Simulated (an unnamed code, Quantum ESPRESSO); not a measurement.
# BaH2 (P6_3/mmc): faulty phonon inputs

Wanted: the program's answer to mistakes in the inputs for BaH2 (P6_3/mmc).

Program: Quantum ESPRESSO 7.5. Level of theory: DFT LDA, scalar-relativistic, plane waves, PseudoDojo norm-conserving pseudopotentials. Results are calculated unless marked as measured.

## (1) The structure

It takes space group P6_3/mmc (No. 194, hexagonal). Conventional cell: a = 4.358 Å, b = 4.358 Å, c = 5.719 Å, α = 90.00°, β = 90.00°, γ = 120.00°. Nearest to Ba lie 11 H at 2.52 to 2.89 Å. Nearest to H lie 5 Ba at 2.52 to 2.86 Å and 6 H at 2.89 Å. H has 8 H at 2.86 to 2.89 Å and 6 Ba at 2.89 Å nearest. Farther neighbours are not listed.

## (2) Self-consistent run for the response

Perturbation theory inherits every error of the wavefunctions, so the threshold is set near the limit of the arithmetic. With a gap, occupations are fixed, which also allows the response to an electric field.

The input, scf.in:

```
&control
   calculation = 'scf'
   prefix = 'x'
   outdir = './tmp'
   pseudo_dir = './pseudo'
   tprnfor = .true.
   tstress = .true.
/
&system
   ibrav = 0
   nat = 6
   ntyp = 2
   ecutwfc = 62.0
   occupations = 'fixed'
   nbnd = 14
/
&electrons
   conv_thr = 1.0d-12
   mixing_beta = 0.7
   electron_maxstep = 100
/
ATOMIC_SPECIES
 Ba    137.3270  Ba.upf
 H       1.0080  H.upf
CELL_PARAMETERS angstrom
     4.358081706    0.000000000    0.000000000
    -2.179040855    3.774209467    0.000000000
     0.000000000    0.000000000    5.718609594
ATOMIC_POSITIONS crystal
 Ba     0.666666667   0.333333333   0.750000000
 Ba     0.333333333   0.666666667   0.250000000
 H      0.333333333   0.666666667   0.750000000
 H      0.666666667   0.333333333   0.250000000
 H      0.000000000   0.000000000   0.500000000
 H      0.000000000   0.000000000   0.000000000
K_POINTS automatic
 6 6 4 0 0 0
```

Run with:

```
> OMP_NUM_THREADS=1 mpirun -n 4 pw.x -nk 4 -in scf.in > scf.out
```

What it wrote:

```text
[banners, grids, parts of the stress and lines that vanish by symmetry left out]
Program PWSCF v.7.5
     Message from routine setup:
     using ibrav=0 with symmetry is DISCOURAGED, use correct ibrav instead
[...]
kinetic-energy cutoff     =      62.0000  Ry
     charge density cutoff     =     248.0000  Ry
     scf convergence threshold =      1.0E-12
[...]
Exchange-correlation= SLA  PW   NOGX NOGC
                           (   1   4   0   0   0   0   0)
[...]
24 Sym. Ops., with inversion, found (12 have fractional translation)
[...]
number of k points=    21
[...]
c_bands:  1 eigenvalues not converged
[...]
c_bands:  1 eigenvalues not converged
[...]
End of self-consistent calculation
[...]
highest occupied, lowest unoccupied level (ev):     7.0572    8.5948
!    total energy              =    -117.50733232 Ry
[...]
convergence has been achieved in  10 iterations
[...]
atom    1 type  1   force =     0.00000000    0.00000000   -0.00000000
     atom    2 type  1   force =    -0.00000000   -0.00000000    0.00000000
     atom    3 type  2   force =     0.00000000   -0.00000000   -0.00000000
     atom    4 type  2   force =     0.00000000   -0.00000000    0.00000000
     atom    5 type  2   force =     0.00000000    0.00000000    0.00000000
     atom    6 type  2   force =    -0.00000000   -0.00000000    0.00000000
     Total force =     0.000000     Total SCF correction =     0.000000
[...]
total   stress  (Ry/bohr**3)                   (kbar)     P=       -0.28
[...]
XML data file, charge density, pseudopotentials, collected wavefunctions

   JOB DONE.
```

It took 10 s on 4 MPI ranks of Arm Neoverse V1, shared host; 41 s of CPU time.

This step gave:

- volume per atom: 15.68 Å³
- pressure: -0.02800 GPa
- gap on the k-mesh: 1.538 eV

The cell stands at -0.028 GPa, close enough for phonons.

## (3) Zone-centre response

At q = 0 one unit cell holds all displacements; symmetry groups them into irreducible representations that are solved one by one. The response to a field gives ε∞ and the Born charges, which polar modes need.

The input, ph.in:

```
phonons
&inputph
   prefix = 'x'
   outdir = './tmp'
   fildyn = 'g.dyn'
   tr2_ph = 1.0d-18
   epsil = .true.
/
0.000000000 0.000000000 0.000000000
```

Run with:

```
> OMP_NUM_THREADS=1 mpirun -n 4 ph.x -nk 4 -in ph.in > ph.out
```

What it wrote:

```text
[banners, grids, parts of the stress and lines that vanish by symmetry left out]
[banner, memory and clock lines left out]
Program PHONON v.7.5

     ./tmp/x.save/

     IMPORTANT: XC functional enforced from input :
     Exchange-correlation= PW
                           (   1   4   0   0   0   0   0)
     Any further DFT definition will be discarded
     Please, verify this is what you really want

     G-vector sticks info

     Reading collected, re-writing distributed wavefunctions in ./tmp/

     Number and degeneracy of irreps per q-point
       N         xq(1)         xq(2)         xq(3)   N irreps
       1   0.000000000   0.000000000   0.000000000      12
        1   1   2   2   1   1   1   1   2   2   2   2

     Calculation of q =    0.0000000   0.0000000   0.0000000

     phonons

     bravais-lattice index     =            0
     lattice parameter (alat)  =       8.2356  a.u.
     unit-cell volume          =     634.7583 (a.u.)^3
     number of atoms/cell      =            6
     number of atomic types    =            2
     kinetic-energy cut-off    =      62.0000  Ry
     charge density cut-off    =     248.0000  Ry
     convergence threshold     =      1.0E-18
     beta                      =       0.7000
     number of iterations used =            4
     Exchange-correlation= PW
                           (   1   4   0   0   0   0   0)

     celldm(1)=    8.23558  celldm(2)=    0.00000  celldm(3)=    0.00000
     celldm(4)=    0.00000  celldm(5)=    0.00000  celldm(6)=    0.00000

     crystal axes: (cart. coord. in units of alat)
               a(1) = (  1.0000  0.0000  0.0000 )
               a(2) = ( -0.5000  0.8660  0.0000 )
               a(3) = (  0.0000  0.0000  1.3122 )

     reciprocal axes: (cart. coord. in units 2 pi/alat)
               b(1) = (  1.0000  0.5774 -0.0000 )
               b(2) = (  0.0000  1.1547  0.0000 )
               b(3) = (  0.0000 -0.0000  0.7621 )

     Atoms inside the unit cell:

     Cartesian axes

     site n.  atom      mass           positions (alat units)
        1  Ba    137.3270   tau(    1) = (    0.50000    0.28868    0.98414  )
        2  Ba    137.3270   tau(    2) = (   -0.00000    0.57735    0.32805  )
        3  H       1.0080   tau(    3) = (   -0.00000    0.57735    0.98414  )
        4  H       1.0080   tau(    4) = (    0.50000    0.28868    0.32805  )
        5  H       1.0080   tau(    5) = (    0.00000    0.00000    0.65609  )
        6  H       1.0080   tau(    6) = (    0.00000    0.00000    0.00000  )

     Computing dynamical matrix for
                    q = (   0.0000000   0.0000000   0.0000000 )

     25 Sym.Ops. (with q -> -q+G )

     G cutoff =  426.0695  (  41761 G-vectors)     FFT grid: ( 45, 45, 60)
     number of k points=    21
                       cart. coord. in units 2pi/alat
        k(    1) = (   0.0000000   0.0000000   0.0000000), wk =   0.0138889
        k(    2) = (   0.0000000   0.0000000   0.1905219), wk =   0.0277778
        k(    3) = (   0.0000000   0.0000000  -0.3810438), wk =   0.0138889
        [... further k-points left out ...]

     PseudoPot. # 1 for Ba read from file:
     ./pseudo/Ba.upf
     Pseudo is Norm-conserving + core correction, Zval = 10.0

     PseudoPot. # 2 for H  read from file:
     ./pseudo/H.upf
     Pseudo is Norm-conserving, Zval =  1.0

     Mode symmetry, D_6h(6/mmm) point group:

     Electric field:
     Dielectric constant
     Born effective charges as d Force / d E

     Atomic displacements:
     There are   12 irreducible representations

     Representation     1      1 modes -  To be done

     Representation     2      1 modes -  To be done

     Representation     3      2 modes -  To be done

     Representation     4      2 modes -  To be done

[...]
Representation    11      2 modes -  To be done

     Representation    12      2 modes -  To be done

     Alpha used in Ewald sum =   2.4000

     Electric Fields Calculation

      thresh= 1.000E-02 alpha_mix =  0.700 |ddv_scf|^2 =  4.183E-08

      [... iterations left out ...]
      thresh= 1.858E-10 alpha_mix =  0.700 |ddv_scf|^2 =  1.313E-19

     End of electric fields calculation

          Dielectric constant in cartesian axis

          (       6.156323445       0.000000003       0.000000000 )
          (       0.000000003       6.156323451      -0.000000000 )
          (       0.000000000       0.000000000       5.336361248 )

          Effective charges (d Force / dE) in cartesian axis without acoustic sum rule applied (asr)

           atom    1  Ba    Mean Z*:        2.30120
      Ex  (        2.42210       -0.00000        0.00000 )
      Ey  (       -0.00000        2.42210        0.00000 )
      Ez  (        0.00000        0.00000        2.05941 )
           atom    2  Ba    Mean Z*:        2.30120
      Ex  (        2.42210       -0.00000        0.00000 )
      Ey  (       -0.00000        2.42210        0.00000 )
      Ez  (        0.00000        0.00000        2.05941 )
           atom    3  H     Mean Z*:       -1.15145
      Ex  (       -1.12357       -0.00000        0.00000 )
      Ey  (       -0.00000       -1.12357        0.00000 )
      Ez  (       -0.00000       -0.00000       -1.20721 )
           atom    4  H     Mean Z*:       -1.15145
      Ex  (       -1.12357       -0.00000        0.00000 )
      Ey  (       -0.00000       -1.12357        0.00000 )
      Ez  (       -0.00000       -0.00000       -1.20721 )
           atom    5  H     Mean Z*:       -1.17015
      Ex  (       -1.32323       -0.00000       -0.00000 )
      Ey  (       -0.00000       -1.32323       -0.00000 )
      Ez  (        0.00000       -0.00000       -0.86398 )
           atom    6  H     Mean Z*:       -1.17015
      Ex  (       -1.32323       -0.00000       -0.00000 )
      Ey  (       -0.00000       -1.32323       -0.00000 )
      Ez  (        0.00000        0.00000       -0.86398 )

          Effective charges Sum: Mean:       -0.04078
             -0.04940       -0.00000        0.00000
             -0.00000       -0.04940       -0.00000
             -0.00000        0.00000       -0.02355

          Effective charges (d Force / dE) in cartesian axis with asr applied:
           atom    1  Ba    Mean Z*:        2.30800
      E*x (        2.43033       -0.00000        0.00000 )
      E*y (       -0.00000        2.43033       -0.00000 )
      E*z (       -0.00000        0.00000        2.06334 )
           atom    2  Ba    Mean Z*:        2.30800
      E*x (        2.43033       -0.00000        0.00000 )
      E*y (       -0.00000        2.43033       -0.00000 )
      E*z (       -0.00000        0.00000        2.06334 )
           atom    3  H     Mean Z*:       -1.14465
      E*x (       -1.11533        0.00000        0.00000 )
      E*y (        0.00000       -1.11533        0.00000 )
      E*z (       -0.00000        0.00000       -1.20329 )
           atom    4  H     Mean Z*:       -1.14465
      E*x (       -1.11533        0.00000        0.00000 )
      E*y (        0.00000       -1.11533        0.00000 )
      E*z (       -0.00000       -0.00000       -1.20329 )
           atom    5  H     Mean Z*:       -1.16335
[...]
atom    6  H     Mean Z*:       -1.16335
[...]
Representation #   1 mode #   1

     Self-consistent Calculation

      thresh= 1.000E-02 alpha_mix =  0.700 |ddv_scf|^2 =  1.296E-05

      [... iterations left out ...]
      thresh= 1.267E-09 alpha_mix =  0.700 |ddv_scf|^2 =  6.400E-19

     End of self-consistent calculation

     Convergence has been achieved

     Representation #   2 mode #   2

     Self-consistent Calculation

[...]
[... iterations left out ...]
[...]
End of self-consistent calculation

     Convergence has been achieved

     Representation #   3 modes #   3   4

     Self-consistent Calculation

[...]
[... iterations left out ...]
[...]
End of self-consistent calculation

     Convergence has been achieved

     Representation #   4 modes #   5   6

     Self-consistent Calculation

[...]
End of self-consistent calculation

     Convergence has been achieved

     Representation #   5 mode #   7

[...]
Convergence has been achieved

     Representation #   6 mode #   8

[...]
Convergence has been achieved

     Representation #   7 mode #   9

[...]
Convergence has been achieved

     Representation #   8 mode #  10

[...]
Convergence has been achieved

     Representation #   9 modes #  11  12

[...]
Convergence has been achieved

     Representation #  10 modes #  13  14

[...]
Convergence has been achieved

     Representation #  11 modes #  15  16

     Self-consistent Calculation

[...]
[... iterations left out ...]
[...]
End of self-consistent calculation

     Convergence has been achieved

     Representation #  12 modes #  17  18

     Self-consistent Calculation

      thresh= 1.000E-02 alpha_mix =  0.700 |ddv_scf|^2 =  2.937E-09

      [... iterations left out ...]
      thresh= 4.243E-10 alpha_mix =  0.700 |ddv_scf|^2 =  1.236E-19

     End of self-consistent calculation

     Convergence has been achieved

     Number of q in the star =    1
     List of q in the star:
          1   0.000000000   0.000000000   0.000000000

          Dielectric constant in cartesian axis

          (       6.156323445       0.000000003       0.000000000 )
          (       0.000000003       6.156323451      -0.000000000 )
          (       0.000000000       0.000000000       5.336361248 )

          Effective charges (d Force / dE) in cartesian axis without acoustic sum rule applied (asr)

           atom    1  Ba    Mean Z*:        2.30120
      Ex  (        2.42210       -0.00000        0.00000 )
      Ey  (       -0.00000        2.42210        0.00000 )
      Ez  (        0.00000        0.00000        2.05941 )
           atom    2  Ba    Mean Z*:        2.30120
      Ex  (        2.42210       -0.00000        0.00000 )
      Ey  (       -0.00000        2.42210        0.00000 )
      Ez  (        0.00000        0.00000        2.05941 )
           atom    3  H     Mean Z*:       -1.15145
      Ex  (       -1.12357       -0.00000        0.00000 )
      Ey  (       -0.00000       -1.12357        0.00000 )
      Ez  (       -0.00000       -0.00000       -1.20721 )
           atom    4  H     Mean Z*:       -1.15145
      Ex  (       -1.12357       -0.00000        0.00000 )
      Ey  (       -0.00000       -1.12357        0.00000 )
      Ez  (       -0.00000       -0.00000       -1.20721 )
           atom    5  H     Mean Z*:       -1.17015
      Ex  (       -1.32323       -0.00000       -0.00000 )
      Ey  (       -0.00000       -1.32323       -0.00000 )
      Ez  (        0.00000       -0.00000       -0.86398 )
           atom    6  H     Mean Z*:       -1.17015
      Ex  (       -1.32323       -0.00000       -0.00000 )
      Ey  (       -0.00000       -1.32323       -0.00000 )
      Ez  (        0.00000        0.00000       -0.86398 )

          Effective charges Sum: Mean:       -0.04078
             -0.04940       -0.00000        0.00000
             -0.00000       -0.04940       -0.00000
             -0.00000        0.00000       -0.02355

          Effective charges (d Force / dE) in cartesian axis with asr applied:
           atom    1  Ba    Mean Z*:        2.30800
[...]
atom    2  Ba    Mean Z*:        2.30800
[...]
atom    3  H     Mean Z*:       -1.14465
[...]
atom    4  H     Mean Z*:       -1.14465
[...]
atom    5  H     Mean Z*:       -1.16335
      E*x (       -1.31500        0.00000       -0.00000 )
      E*y (        0.00000       -1.31500       -0.00000 )
      E*z (        0.00000       -0.00000       -0.86005 )
           atom    6  H     Mean Z*:       -1.16335
      E*x (       -1.31500        0.00000       -0.00000 )
      E*y (        0.00000       -1.31500       -0.00000 )
      E*z (       -0.00000        0.00000       -0.86005 )

     Diagonalizing the dynamical matrix

     q = (    0.000000000   0.000000000   0.000000000 )

 **************************************************************************
     freq (    1) =       0.024835 [THz] =       0.828392 [cm-1]
     freq (    2) =       0.047234 [THz] =       1.575568 [cm-1]
     freq (    3) =       0.047234 [THz] =       1.575568 [cm-1]
     freq (    4) =       2.445983 [THz] =      81.589204 [cm-1]
     freq (    5) =       2.445983 [THz] =      81.589204 [cm-1]
     freq (    6) =       3.329108 [THz] =     111.047075 [cm-1]
     freq (    7) =       9.820540 [THz] =     327.577944 [cm-1]
     freq (    8) =      13.422141 [THz] =     447.714432 [cm-1]
     freq (    9) =      14.912971 [THz] =     497.443177 [cm-1]
     freq (   10) =      14.912971 [THz] =     497.443178 [cm-1]
     freq (   11) =      15.413428 [THz] =     514.136626 [cm-1]
     freq (   12) =      15.413428 [THz] =     514.136627 [cm-1]
     freq (   13) =      17.904630 [THz] =     597.234182 [cm-1]
     freq (   14) =      22.596891 [THz] =     753.751158 [cm-1]
     freq (   15) =      29.363919 [THz] =     979.474915 [cm-1]
     freq (   16) =      29.363919 [THz] =     979.474915 [cm-1]
     freq (   17) =      29.406939 [THz] =     980.909902 [cm-1]
     freq (   18) =      29.406939 [THz] =     980.909903 [cm-1]
 **************************************************************************

     Mode symmetry, D_6h(6/mmm) point group:

     freq (   1-   1) =          0.8  [cm-1]   --> A_2u            I
     freq (   2-   3) =          1.6  [cm-1]   --> E_1u            I
     freq (   4-   5) =         81.6  [cm-1]   --> E_2g            R
     freq (   6-   6) =        111.0  [cm-1]   --> B_1g
     freq (   7-   7) =        327.6  [cm-1]   --> A_2u            I
     freq (   8-   8) =        447.7  [cm-1]   --> B_1g
     freq (   9-  10) =        497.4  [cm-1]   --> E_1u            I
     freq (  11-  12) =        514.1  [cm-1]   --> E_2u
     freq (  13-  13) =        597.2  [cm-1]   --> A_2u            I
     freq (  14-  14) =        753.8  [cm-1]   --> B_2u
     freq (  15-  16) =        979.5  [cm-1]   --> E_2g            R
     freq (  17-  18) =        980.9  [cm-1]   --> E_1u            I
```

Run time: 6.1 min. Hardware: 4 MPI ranks; 24 min of CPU time.

This step gave:

* miss of the charge sum rule: 0.04940 e
* largest acoustic frequency at the zone centre before the sum rule: 1.58 cm⁻¹
* highest optical zone-centre mode (no LO-TO term): 980.9 cm⁻¹
* lowest optical zone-centre mode: 81.59 cm⁻¹
* mean high-frequency dielectric constant: 5.883
* largest Born charge in size (third of the trace): 2.301 e

(Part 1 of 2 ends here.)

[Host names and launcher messages were left out of these logs when they were recorded.]

[Logs are printed without paths, hosts, clocks, repeated set-up lines and the standing remarks that a program may print on its own settings, such as how far it seeks lower states.]

[Hosts, paths, dates, database ids (printed as entryN), source tags and the programs' standing remarks are cut or masked in the printed files.]
